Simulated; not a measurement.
# Charge state +1 of Pb_Ga in GaN (F-43m), part 2 of 2

Aim: the structure, spin and electronic states of Pb_Ga in GaN (F-43m) with charge +1. The model is a cell of 54 host atoms with 1 Ga taken out and 1 Pb put in.

Plane-wave PAW DFT, r2SCAN; relaxation and single points of a defect supercell at fixed charge in a uniform background.

So far: The starting structure; Geometry, r2SCAN.

**3. Levels and charges at this geometry**

Level of this step: plane-wave PAW DFT, r2SCAN; single point of a charged defect supercell on the structure relaxed with r2SCAN; PAW set soft_1.

This run also reports how far each state near the gap is spread, and the spin density at the nuclei.

File qp1_M2.point/input.yaml:

```yaml
crystal:
  checkpoint: "../qp1_M2.relax.run"
  host: checkpoint
total_charge: 1
basis:
  ecutwfc: 500
  xc_grid: 2
hamiltonian:
  xc: r2scan
  pseudopotentials: { kind: paw, paw: { folder: soft_1 } }
kpoints:
  mp_grid: { grid: [2, 2, 2], shift: [0.5, 0.5, 0.5] }
magnetization:
  spin_polarized: true
  initial_magnetization: 2
  spin_locking: { lock_magnetization: hard }
scf:
  occupations: { method: fixed }
  max_iter: 100
output:
  forces: true
  eigenvalues: true
  charged_corrections:
    epsilon: 6.0
    static_epsilon: 10.56
    defect_position: [0.333333, 0.666667, 0.666667]
  eigenstates: { localisation: true }
  populations: true
  efg: {}
checkpoint:
  read: "../qp1_M2.relax.run"
  write: "../qp1_M2.point.run"
  compress: false
  write_wavefunctions: false
  write_every: 100000
```

Command:

```sh
> dft run input.yaml --threads 4 --pin off --max-ram 15073MiB --backend cpu --events-out ev --progress --plain --runs-dir out
```

Numbers of over 12 decimals in the logs are rounded to 6 here.

The log of the run:

```text
[...]
crystal.checkpoint: the structure is that of <dir>, a `relax` run, at its step 6: its result, under r2scan at a charge of 1 e; 54 atoms read, 0 with a starting moment; crystal.structure_sha256 for this input is
Pb: output.efg is read without spin–orbit coupling, which moves field gradients at and beside such atoms by some per cent and up to a factor of two; PAW files take it under magnetization.noncollinear and magnetization.spin_orbit
[...]
Crystal: 54 atoms, lattice volume = 614.353 Å³
Basis set: ecut = 500 eV, 15593 PW (Γ), exchange–correlation on 144×144×144 points (8 copies of the dense FFT grid, shifted against one another)
Bands: 298, of which v1, the nominal top of the filled ones, is band 243 counted from 1 (242 counted from 0)
Symmetry: 1 space group operations
[...]
k-points: 4 of 8 (time reversal used)
[...]
Stability of the state it starts from, as read at its close in the collinear treatment: not read, because the mixer in use, unlike msr1, does not test its closes by its own steps (another_mixer); its run was given moments
Starting moments: Σ|m| = 2 μB on 54 of 54 sites; this step starts from the density that it was given
[...]
SCF iter   1: F=—  HF=-120899.476074 eV  |F-HF|=—  |Δ(HF+E_count)|=         —  Δρ=9.89e-7 (↑9.54e-7 ↓9.89e-7)  dr2=2.14e-8  dr2_τ=1.06e-10  dr2_m=3.07e-11  M=2.000 μB ∫|m|=2.339 μB  β_m=1.20  ethr=1.40e-11  ⟨swp⟩=3.4  Hψ=5880  notcnv=0
[...]
SCF iter   2: F=-120899.476074 eV  HF=-120899.476074 eV  |F-HF|=3.39e-9  |Δ(HF+E_count)|=   2.94e-9  Δρ=7.26e-7 (↑7.26e-7 ↓7.26e-7)  dr2=1.30e-8  dr2_τ=6.24e-11  dr2_m=1.95e-12  M=2.000 μB ∫|m|=2.339 μB  ethr=4.41e-12  ⟨swp⟩=2.0  Hψ=4360  notcnv=0
SCF 1 converged in 2 iterations: F = -120899.476074 eV  dr2 = 1.30e-8
[...]
this state was not tested for a lower state beside it, because the mixer in use, unlike msr1, does not test its closes by its own steps (another_mixer; see scf.mixing.algorithm and scf.lower_state_search)
SCF converged after 2 iterations
Magnetization: 2.0000 μB (244.0000 up, 242.0000 down)
Absolute magnetization: 2.2923 μB (∫|ρ↑−ρ↓|, with the PAW one-centre terms)
[...]
Per-site moments (μB) at R_I (Å): [(0.000507751, 0.802538), (0.020801, 0.802538), (0.000508596, 0.803429), [... 51 left out ...]
Free energy (F): -120899.476074 eV
[...]
Internal energy: -120899.476074 eV  (E = F + TS)
E sigma→0 (E₀):  -120899.476074 eV
Fermi energy:    10.818414 (↑ 11.879146, ↓ 9.757681) eV
[...]
--- Forces (eV/Å), atoms counted from 1 ---
  atom   1  Ga     0.00044668     0.00123152     0.00036125
  atom   2  N     -0.00004415    -0.00094808    -0.00012168
  [... 15 atoms left out ...]
  atom  18  N     -0.00156792    -0.00323877     0.00305746
  [... 6 atoms left out ...]
  atom  25  Ga     0.00112768     0.00311546    -0.00290538
  [... 3 atoms left out ...]
  atom  29  Ga    -0.00000041     0.00041116    -0.00170129
  atom  30  N     -0.00510411    -0.00205228     0.00442184
  atom  31  Ga     0.00167427     0.00326766     0.00077655
  [... 2 atoms left out ...]
  atom  34  N     -0.00004515     0.00161605     0.00118891
  atom  35  Pb     0.00352387    -0.00172088     0.00559840
  atom  36  N     -0.01033147    -0.00898146    -0.00236683
  [... 10 atoms left out ...]
  atom  47  Ga     0.00207852     0.00008204    -0.00099568
  [... 5 atoms left out ...]
  atom  53  Ga     0.00073274    -0.00011883    -0.00046299
  [... 1 atom left out ...]
  max |Σ_I F_I| component: 3.64e-3 eV/Å
--- PAW observables at the nuclei: V_zz in 10²¹ V/m², potentials from the cell's mean, atoms counted from 1 ---
  [... 34 lines on atoms farther from the defect left out ...]
  atom  18  N  V_zz =    +0.629447   η = 0.8278   by run symmetry: allowed
            electrostatic potential = -518.529365 V   contact ρ = 1413.854865 e/Å³   contact ρ_s (e/Å³): all electrons +1.289485, valence +1.583938
  [... 12 lines on atoms farther from the defect left out ...]
  atom  25  Ga V_zz =    -2.130633   η = 0.4822   by run symmetry: allowed
[...]
atom  29  Ga V_zz =    -1.922885   η = 0.2870   by run symmetry: allowed
[...]
atom  30  N  V_zz =    -0.536400   η = 0.7364   by run symmetry: allowed
[...]
atom  31  Ga V_zz =    -2.141253   η = 0.0728   by run symmetry: allowed
[...]
atom  34  N  V_zz =    +0.804215   η = 0.6047   by run symmetry: allowed
[...]
atom  35  Pb V_zz =    -7.915019   η = 0.6624   by run symmetry: allowed
[...]
atom  36  N  V_zz =    -0.786627   η = 0.4271   by run symmetry: allowed
[...]
atom  47  Ga V_zz =    -2.117628   η = 0.2557   by run symmetry: allowed
[...]
atom  53  Ga V_zz =    -2.100886   η = 0.1883   by run symmetry: allowed
[...]
--- Charged-cell corrections in eV (Makov–Payne, q = +1.000 e, ε = 6.000 of the electrons, 10.560 with the ions) ---
[...]
E_corr1          = +0.407697  (monopole, q²α_M/2εL)
  F Makov-Payne    = n/a  (the rows are of the electrons' constant alone; dft place-levels tells what screens the charge)
[...]
--- Band table (eV; the first three rows and the last of 8) ---
[...]
[... further k-points left out ...]
--- Löwdin populations: 54 sites ---
  site symbol       q [e]    m [muB]
     0     Ga     12.1481    -0.0035
     1      N      5.7891     0.0275
  [... 15 atoms left out ...]
    17      N      5.7780     0.2890
  [... 6 atoms left out ...]
    24     Ga     12.1617    -0.0075
  [... 3 atoms left out ...]
    28     Ga     12.1613    -0.0075
    29      N      5.7809     0.2760
    30     Ga     12.1609    -0.0056
  [... 2 atoms left out ...]
    33      N      5.7728     0.3119
    34     Pb     12.8701     0.1522
    35      N      5.7917     0.2293
  [... 10 atoms left out ...]
    46     Ga     12.1615    -0.0071
  [... 5 atoms left out ...]
    52     Ga     12.1609    -0.0056
  [... 1 atom left out ...]
  spilling = 0.001765 (of n_electrons = 486.000000)
```

Wall time 2.1 min (4 threads of Arm Neoverse V1, shared host); peak memory 4.8 GiB.

States next to the filling edge at the first k-point, on the run's own zero (eigenstates.tsv). The participation number counts the atoms that a state is spread over, of 54; bands count from 0.

```csv
spin,band,energy (eV),occupation,participation,largest share on,share
down,236,9.015,1.00,28.6,N42,0.06
down,237,9.084,1.00,29.6,N16,0.06
down,238,9.098,1.00,29.1,N32,0.07
down,239,9.316,1.00,27.6,N30,0.09
down,240,9.340,1.00,27.5,N34,0.09
down,241,9.758,1.00,27.8,N30,0.08
down,242,9.787,0.00,25.9,N34,0.10
down,243,12.215,0.00,19.1,Pb35,0.12
down,244,13.166,0.00,25.1,Pb35,0.11
down,245,14.188,0.00,44.7,Pb35,0.06
down,246,14.339,0.00,44.6,Pb35,0.06
up,238,8.922,1.00,30.7,N30,0.07
up,239,9.128,1.00,36.0,N50,0.05
up,240,9.143,1.00,35.6,N42,0.05
up,241,9.580,1.00,35.4,N40,0.04
up,242,9.596,1.00,35.5,N42,0.04
up,243,11.537,1.00,9.1,Pb35,0.20
up,244,12.898,0.00,47.9,Pb35,0.05
up,245,14.085,0.00,37.5,Pb35,0.08
up,246,14.249,0.00,34.4,Pb35,0.10
up,247,14.250,0.00,34.3,Pb35,0.10
up,248,14.498,0.00,50.3,Ga9,0.03
```

Under r2SCAN at the first k-point of a 2×2×2 shifted mesh, the highest filled state is spin up, spread over 9 of 54 atoms, and the lowest empty one, 1.75 eV below it, is spin down, spread over 26 of 54 atoms.

Valence electrons by atom (Löwdin), nearest atoms first, with the excess over far atoms of the same element, which can also hold differences between inequivalent host sites (the log counts sites from 0):

```csv
atom,distance from the centre (Å),electrons,excess
Pb35,0.01,12.870,-
N36,2.19,5.792,0.004
N30,2.21,5.781,-0.007
N18,2.23,5.778,-0.010
N34,2.24,5.773,-0.015
Ga47,3.22,12.161,0.015
Ga53,3.22,12.161,0.014
Ga29,3.22,12.161,0.014
```

The largest moments in the atoms' spheres: N34 0.25, N18 0.23, N30 0.22, N36 0.19, Pb35 0.08, N50 0.07 μB.

Contact couplings A = (2/3) μ0 ge μB gN μN ρs / (2S h), for each element's most abundant magnetic isotope:

```csv
atom,isotope,distance from the centre (Å),contact spin density (e/Å³),A (MHz)
Pb35,207Pb,0.01,163,11420.5
Ga51,69Ga,3.23,-0.429,-34.2
Ga21,69Ga,3.23,-0.414,-33.0
N34,14N,2.24,1.34,32.1
Ga13,69Ga,3.23,-0.399,-31.8
Ga33,69Ga,3.23,-0.397,-31.6
N18,14N,2.23,1.29,30.9
N30,14N,2.21,1.26,30.2
Ga25,69Ga,3.23,-0.366,-29.2
Ga17,69Ga,3.23,-0.362,-28.9
```

From the caveats of place-levels on the r2SCAN run of this state at a 2×2×2 shifted mesh, each cut to its opening words:

- charge +1 (2 μB): it parts from the run at its places by a charge that spreads by about 2.4 Å along one vector (1.3 Å or more is wide), by its potential at epsilon 6, taken for [...]
- charge +1 (2 μB): its alignment with the host at atomic sites is doubtful: the mean over the far sites moves by +0.0712 eV from their farther parts to their nearer, more than [...]
- charge +1 (2 μB): its moments are held at its close (magnetization.spin_locking), by a field of 1.139 eV a Bohr magneton, and its energy and levels are of the state that this [...]
- charge +1 (2 μB): filled levels lie above empty ones at the fixed electron count
- charge +1 (2 μB): flagged: stability check not made

**4. Outcome**

| Item | Value |
| --- | --- |
| charge | +1 |
| total moment | 2.00 μB, locked in the input |
| energy over the lowest state of this charge, uncorrected | 2.58 eV |
| energy gained in the first finished relaxation of this state as set up | 3.46 eV, from the randomly displaced start |
| largest displacement from the ideal sites | 0.29 Å |
| neighbours of Pb35 | N 2.20, N 2.22, N 2.22, N 2.23, Ga 3.22, Ga 3.22, Ga 3.22, Ga 3.23, Ga 3.23, Ga 3.23, Ga 3.23, Ga 3.23, Ga 3.23, Ga 3.23 Å |
| correction by place-levels, image charge and alignment (r2SCAN) | 0.45 eV |
| move of Pb35 off its site | 0.01 Å |
| highest filled state at the first k-point | spin up, spread over 9 of 54 atoms |
| lowest empty state at the first k-point | 1.75 eV below it, spin down, spread over 26 of 54 atoms |
| largest moment in an atom's sphere | 0.25 μB on N34; 1 other comes within a tenth of that |
| largest contact hyperfine coupling | 11420 MHz (207Pb, Pb35) |

At charge +1 the cell relaxes by 3.46 eV from its start (a figure that depends in part on that start) in its first finished relaxation; after the last one (r2SCAN) atoms stand up to 0.29 Å from the ideal sites; at the first k-point the highest filled state is spread over 9 of 54 atoms and the lowest empty one lies 1.75 eV below it. place-levels (r2SCAN) holds charge +1 at 0 μB (lowest) and 2 μB (2.49 eV over the lowest), and puts (+1/0) at 2.24 eV (no change of the lowest state) above the valence top, with a gap of 2.17 eV. Another run of this charge, with another spin or start, lies 2.58 eV lower under r2SCAN at a 2×2×2 shifted mesh, so this is not the ground state. The energy fell by 3.465 eV from the randomly displaced start; against the sites as typed, N34 ends farthest off, by 0.29 Å, once the mean shift is taken out. Limits: r2SCAN makes the gap too small and tends to spread out bound carriers; spin–orbit coupling, which can matter with heavy atoms, is left out.

[Logs are printed without paths, hosts, clocks, repeated set-up lines and the standing remarks that a program may print on its own settings, such as how far it seeks lower states.]

[Hosts, paths, dates, database ids (printed as entryN), source tags and the programs' standing remarks are cut or masked in the printed files.]

[A defect's name tells the site on which it was built; relaxed atoms can leave that site.]

[For some hosts the program warned that the k-mesh of the response run may be too coarse for force constants and the static dielectric constant; such warnings are not shown here.]
